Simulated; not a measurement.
# The hydrogen interstitial H_i (antibonding, by N) in AlGaN2 (P3m1) at charge 0, part 2 of 2

Wanted: the geometry of H_i (antibonding, by N) at charge 0 in AlGaN2 (P3m1), and the states that it brings. We take a cell of 72 host atoms with 1 H put in.

Plane-wave PAW DFT, PBEsol; relaxation and single points of a defect supercell.

So far: Set-up; Relaxing the atoms, PBEsol.

## Step 3: Single point on the relaxed structure

Level of this step: plane-wave PAW DFT, PBEsol; single point of a neutral defect supercell on the structure relaxed with PBEsol.

The relaxed structure is kept and the sampling changed to a 2×2×2 shifted mesh. This run also reports how far each state near the gap is spread, and the spin density at the nuclei.

The sampling is now a 2×2×2 shifted mesh.

q0_M1.point/input.yaml reads:

```yaml
crystal:
  checkpoint: "../q0_M1.relax.run"
  host: checkpoint
basis:
  ecutwfc: 420
  xc_grid: 2
hamiltonian:
  xc: pbesol
kpoints:
  mp_grid: { grid: [2, 2, 2], shift: [0.5, 0.5, 0.5] }
magnetization:
  spin_polarized: true
  initial_magnetization: 1
  spin_locking: { lock_magnetization: hard }
scf:
  occupations: { method: fermi_dirac, width: 0.01 }
  max_iter: 100
output:
  forces: true
  eigenvalues: true
  charged_corrections:
    epsilon: [5.11, 5.11, 5.28]
    static_epsilon: [9.11, 9.11, 10.27]
    defect_position: [0.49546, 0.50454, 0.586336]
  eigenstates: { localisation: true }
  populations: true
  efg: {}
checkpoint:
  read: "../q0_M1.relax.run"
  write: "../q0_M1.point.run"
  compress: false
  write_wavefunctions: false
  write_every: 100000
```

The run is started by

```sh
dft run input.yaml --threads 4 --pin off --max-ram 7536MiB --backend cpu --events-out ev --progress --plain --runs-dir out
```

Numbers of over 12 decimals in the logs are rounded to 6 here.

The program printed:

```text
[...]
crystal.checkpoint: the structure is that of <dir>, a `relax` run, at its step 16: its result, under pbesol at a charge of 0 e; 73 atoms read, 0 with a starting moment; crystal.structure_sha256 for this input is
[...]
Crystal: 73 atoms, lattice volume = 786.622 Å³
Basis set: ecut = 420 eV, 15335 PW (Γ), exchange–correlation on 128×128×144 points (8 copies of the dense FFT grid, shifted against one another)
Bands: 308, of which v1, the nominal top of the filled ones, is band 235 counted from 1 (234 counted from 0)
Symmetry: 1 space group operations
[...]
k-points: 4 of 8 (time reversal used)
[...]
Starting moments: Σ|m| = 1 μB on 73 of 73 sites; this step starts from the density that it was given
[...]
SCF iter   8: F=-90530.803648 eV  HF=-90530.803648 eV  |F-HF|=2.56e-9  |Δ(HF+E_count)|=   1.50e-8  Δρ=6.24e-7 (↑6.24e-7 ↓6.16e-7)  dr2=9.26e-9  dr2_m=5.12e-11  M=1.000 μB ∫|m|=1.067 μB  ethr=2.13e-11  ⟨swp⟩=3.0  Hψ=6224  notcnv=0
SCF 1 converged in 8 iterations: F = -90530.803648 eV  dr2 = 9.26e-9
[...]
SCF converged after 8 iterations
Stability checked in part: among states of this total moment the steps that led to this state did not find it unstable. No probe was made; neither looks for a lower state of another moment (fixed_total_moment; see scf.lower_state_search)
Magnetization: 1.0000 μB (235.0000 up, 234.0000 down)
Absolute magnetization: 1.0701 μB (∫|ρ↑−ρ↓|, with the PAW one-centre terms)
[...]
Per-site moments (μB) at R_I (Å): [(1.2442977305258346e-5, 0.782349), (0.00016136, 0.797195), (0.00321804, 0.784996), [... 70 left out ...]
Free energy (F): -90530.803648 eV
[...]
Internal energy: -90530.803648 eV  (E = F + TS)
E sigma→0 (E₀):  -90530.803648 eV
Fermi energy:    9.735478 (↑ 10.633614, ↓ 9.315634) eV
[...]
--- Forces (eV/Å), atoms counted from 1 ---
  atom   1  Al     0.02270821    -0.01234195     0.01279175
  atom   2  Ga     0.00586078    -0.00481153     0.00833009
  [... 12 atoms left out ...]
  atom  15  N     -0.02298012     0.04106720    -0.01534802
  [... 17 atoms left out ...]
  atom  33  Al     0.02235830    -0.02229047     0.00662109
  [... 4 atoms left out ...]
  atom  38  Ga     0.01011525    -0.00484240     0.01836435
  atom  39  N     -0.05309806     0.02554517    -0.03296242
  atom  40  N      0.00945362     0.00952445    -0.00472120
  atom  41  Al     0.03010657    -0.01714928     0.00910044
  [... 5 atoms left out ...]
  atom  47  N     -0.04584883     0.00126899    -0.01760330
  [... 17 atoms left out ...]
  atom  65  Al     0.02912279    -0.00424879     0.00760172
  [... 6 atoms left out ...]
  atom  72  N     -0.00304875    -0.01629780    -0.00441064
  atom  73  H      0.00580870    -0.00370606    -0.01016925
  max |Σ_I F_I| component: 1.16e-4 eV/Å
--- PAW observables at the nuclei: V_zz in 10²¹ V/m², potentials from the cell's mean, atoms counted from 1 ---
  [... 28 lines on atoms farther from the defect left out ...]
  atom  15  N  V_zz =    +1.736626   η = 0.0821   by run symmetry: allowed
            electrostatic potential = -517.096666 V   contact ρ = 1403.443397 e/Å³   contact ρ_s (e/Å³): all electrons +0.281542, valence +0.356112
  [... 34 lines on atoms farther from the defect left out ...]
  atom  33  Al V_zz =    +0.287922   η = 0.2278   by run symmetry: allowed
[...]
atom  38  Ga V_zz =    +1.911980   η = 0.4262   by run symmetry: allowed
[...]
atom  39  N  V_zz =    +1.731028   η = 0.0711   by run symmetry: allowed
[...]
atom  40  N  V_zz =    -1.429856   η = 0.1322   by run symmetry: allowed
[...]
atom  41  Al V_zz =    +0.297425   η = 0.6551   by run symmetry: allowed
[...]
atom  47  N  V_zz =    +1.735936   η = 0.0824   by run symmetry: allowed
[...]
atom  65  Al V_zz =    +0.286215   η = 0.2075   by run symmetry: allowed
[...]
atom  72  N  V_zz =    -1.430651   η = 0.1318   by run symmetry: allowed
[...]
atom  73  H  V_zz =    -0.152224   η = 0.0066   by run symmetry: allowed
[...]
--- Band table (eV; the first three rows and the last of 8) ---
[...]
[... further k-points left out ...]
--- Löwdin populations: 73 sites ---
  site symbol       q [e]    m [muB]
     0     Al      1.9098     0.0000
     1     Ga     12.2698     0.0004
  [... 12 atoms left out ...]
    14      N      5.9143     0.0704
  [... 17 atoms left out ...]
    32     Al      1.9157    -0.0030
  [... 4 atoms left out ...]
    37     Ga     12.2992     0.0020
    38      N      5.9146     0.0693
    39      N      5.7874     0.0556
    40     Al      1.9158    -0.0030
  [... 5 atoms left out ...]
    46      N      5.9143     0.0704
  [... 17 atoms left out ...]
    64     Al      1.9157    -0.0030
  [... 6 atoms left out ...]
    71      N      5.7874     0.0556
    72      H      0.9495     0.5078
  spilling = 0.003885 (of n_electrons = 469.000000)
```

Elapsed: 2.5 min, on 4 threads of Arm Neoverse V2, shared host; peak memory 4.9 GiB; 9.5 min of CPU time.

In the SCF lines HF is the Harris–Foulkes energy and dr2 the Hartree energy of the density residual, in eV; the loop may stop once dr2 is under the threshold and the program's other checks hold. Hψ counts applications of the Hamiltonian.

Under PBEsol at a 2×2×2 shifted mesh the largest force component on this structure is 0.05 eV/Å.

From eigenstates.tsv, first k-point; energies on the run's zero. The participation number counts the atoms that a state is spread over, of 73; bands count from 0.

```
spin  band  energy (eV)  occupation  participation  largest share on  share
down   228        7.851        1.00           46.7               N16   0.03
down   229        7.927        1.00           31.3               N20   0.05
down   230        7.951        1.00           47.1               N60   0.03
down   231        7.974        1.00           45.6               N52   0.03
down   232        8.080        1.00           46.9               N48   0.03
down   233        8.196        1.00           40.5               N40   0.04
down   234       10.390        0.00            5.1               H73   0.42
down   235       12.664        0.00           63.9               N56   0.02
down   236       12.972        0.00           68.6              Al57   0.02
down   237       13.126        0.00           70.2              Al65   0.02
down   238       13.354        0.00           57.5               N24   0.03
  up   229        7.912        1.00           31.6               N36   0.05
  up   230        7.934        1.00           47.1               N28   0.03
  up   231        7.958        1.00           45.5               N44   0.04
  up   232        8.064        1.00           46.7                N8   0.03
  up   233        8.180        1.00           40.7               N56   0.04
  up   234        9.192        1.00            6.4               H73   0.36
  up   235       12.647        0.00           63.9               N56   0.02
  up   236       12.959        0.00           68.7              Al57   0.02
  up   237       13.112        0.00           70.2              Al65   0.02
  up   238       13.346        0.00           57.7               N60   0.03
  up   239       13.397        0.00           57.1               N36   0.03
```

Under PBEsol at the first k-point of a 2×2×2 shifted mesh, the highest filled state is spin up, spread over 6 of 73 atoms, and the lowest empty one, 1.20 eV above it, is spin down, spread over 5 of 73 atoms.

Löwdin populations of the atoms near the centre, and their excess over far atoms of the same element, which can also hold differences between inequivalent host sites (the log counts sites from 0):

```
atom  distance from the centre (Å)  electrons  excess
 N39                          1.07      5.915   0.055
 H73                          1.15      0.950       -
Al33                          1.81      1.916   0.006
Al65                          1.82      1.916   0.006
Ga38                          1.92     12.299   0.030
 N15                          2.38      5.914   0.055
 N47                          2.38      5.914   0.055
Al41                          2.79      1.916   0.006
```

The largest moments in the atoms' spheres: H73 0.44, N47 0.06, N15 0.06, N39 0.06, N48 0.04, N40 0.04 μB.

Isotropic hyperfine couplings from the contact spin densities (Fermi contact term with core polarisation, no dipolar part), the largest:

```
atom  isotope  distance from the centre (Å)  contact spin density (e/Å³)  A (MHz)
 H73       1H                          1.15                         1.55   1029.2
Ga38     69Ga                          1.92                       -0.316    -50.4
Ga46     69Ga                          2.86                       -0.309    -49.3
Ga14     69Ga                          2.85                       -0.309    -49.3
Al49     27Al                          4.22                        0.146     25.2
 Al9     27Al                          4.21                        0.146     25.2
Al57     27Al                          2.96                        0.141     24.4
 N47      14N                          2.38                        0.282     13.5
 N15      14N                          2.38                        0.282     13.5
 N39      14N                          1.07                        0.274     13.1
```

## Step 4: What came out

| Property | Result |
| --- | --- |
| charge | 0 |
| total moment | 1.00 μB, locked in the input |
| energy gained in the first finished relaxation of this state as set up | 3.39 eV, from the start as set up |
| largest displacement from the places given at the start | 1.15 Å |
| neighbours of H73 | Ga 1.99, Ga 1.99, Ga 2.00, N 2.16, N 2.16, N 2.17 Å |
| highest filled state at the first k-point | spin up, spread over 6 of 73 atoms |
| lowest empty state at the first k-point | 1.20 eV above it, spin down, spread over 5 of 73 atoms |
| largest moment in an atom's sphere | 0.44 μB on H73 |
| largest contact hyperfine coupling | 1029 MHz (1H, H73) |

In words: At charge 0 the cell relaxes by 3.39 eV from its start (a figure that depends in part on that start) in its first finished relaxation; after the last one (PBEsol) atoms stand up to 1.15 Å from the places given at the start; at the first k-point the highest filled state is spread over 6 of 73 atoms and the lowest empty one lies 1.20 eV above it. place-levels (PBEsol) holds charge 0 at 1 μB, and puts (+1/0) at 2.80 eV (no change of the lowest state) and (0/−1) at 1.76 eV (no change of the lowest state) above the valence top, with a gap of 2.82 eV. The energy fell by 3.388 eV from the randomly displaced start; against the sites as typed, H73 ends farthest off, by 1.15 Å, once the mean shift is taken out. H73 ends 1.15 Å from where it was put, so the defect's name tells the start alone. Keep in mind: PBEsol makes the gap too small and tends to spread out bound carriers.

[Logs are printed without paths, hosts, clocks, repeated set-up lines and the standing remarks that a program may print on its own settings, such as how far it seeks lower states.]

[Hosts, paths, dates, database ids (printed as entryN), source tags and the programs' standing remarks are cut or masked in the printed files.]

[A defect's name tells the site on which it was built; relaxed atoms can leave that site.]

[For some hosts the program warned that the k-mesh of the response run may be too coarse for force constants and the static dielectric constant; such warnings are not shown here.]
